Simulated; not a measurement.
The system is EuGa2Sb2, space group Pnma.

```xyz
20
Lattice="18.2586 0.0000 0.0000 0.0000 4.3483 0.0000 0.0000 0.0000 6.7156" Properties=species:S:1:pos:R:3 pbc="T T T"
Eu    7.0152    3.2612    4.9146
Eu   16.1445    3.2612    5.1588
Eu   11.2434    1.0871    1.8010
Eu    2.1141    1.0871    1.5568
Ga    3.7971    3.2612    3.6829
Ga   12.9264    3.2612    6.3905
Ga   14.4615    1.0871    3.0327
Ga    5.3322    1.0871    0.3251
Ga   10.4207    3.2612    6.3063
Ga    1.2914    3.2612    3.7671
Ga    7.8379    1.0871    0.4093
Ga   16.9672    1.0871    2.9485
Sb    3.8851    3.2612    6.3673
Sb   13.0144    3.2612    3.7061
Sb   14.3736    1.0871    0.3483
Sb    5.2443    1.0871    3.0095
Sb    8.5788    3.2612    1.8034
Sb   17.7082    3.2612    1.5544
Sb    9.6798    1.0871    4.9122
Sb    0.5505    1.0871    5.1612
```

Method: PBEsol with U = 6 eV on Eu f; plane-wave spin-polarised DFT, collinear, default PAW files, self-consistent single point. Settings: cutoff 420 eV, 2×8×6 k-mesh, Fermi-Dirac occupations, smearing width 0.1 eV, search for lower states off, initial order ferro ++++, supercell matrix ([1, 0, 0], [0, 1, 0], [0, 0, 1]), start orbitals atoms, starting moments on Eu, summing to 28 μB. The run is spin-polarised. Functional: PBEsol with U = 6 eV on Eu f. The cell is a computed entry of a database, at its computed volume; whether it is the phase that this substance takes at low temperature was not checked, so the results belong to this structure alone. The program's own search for lower states was off in the run that this rests on. The 4f shell is half filled, so it carries no orbital moment to first order.

**Question.** Predict the site moment.

By Hund's rule a half-filled 4f shell holds seven parallel spins, so Eu carries about 7 μB. The site moments add up to 27.46 μB, near the cell's 28.02 μB; the rest lies between the atoms. Symmetry leaves 5 kinds of site among the 20 atoms, and equivalent atoms carry values of equal size. Of the site moment by atom, the largest in size is 6.92 μB, on Eu1.

Site moment by atom:

| atom | site moment (μB) |
| --- | --- |
| Eu1 | 6.92 |
| Eu2 | 6.92 |
| Eu3 | 6.92 |
| Eu4 | 6.92 |
| Ga5 | -0.01 |
| Ga6 | -0.01 |
| Ga7 | -0.01 |
| Ga8 | -0.01 |
| Ga9 | -0.01 |
| Ga10 | -0.01 |
| Ga11 | -0.01 |
| Ga12 | -0.01 |
| Sb13 | -0.02 |
| Sb14 | -0.02 |
| Sb15 | -0.02 |
| Sb16 | -0.02 |
| Sb17 | -0.02 |
| Sb18 | -0.02 |
| Sb19 | -0.02 |
| Sb20 | -0.02 |

Run time: 6 s on 1 × NVIDIA GB200 with 32 threads of Arm Neoverse V2, shared host (SCF, PBEsol+U, spin-polarised, EuGa2Sb2, 20 atoms, k-mesh 2×8×6, cutoff 420 eV).

[Logs and program files are shortened in this print: banners, set-up blocks, solver, clock and traceback lines can be left out without a mark of their own.]

[Logs are printed without paths, hosts, clocks, repeated set-up lines and the standing remarks that a program may print on its own settings, such as how far it seeks lower states.]

[Hosts, paths, dates, database ids (printed as entryN), source tags and the programs' standing remarks are cut or masked in the printed files.]

[Where a cell is said to come from a database of computed structures, the database is the Materials Project.]
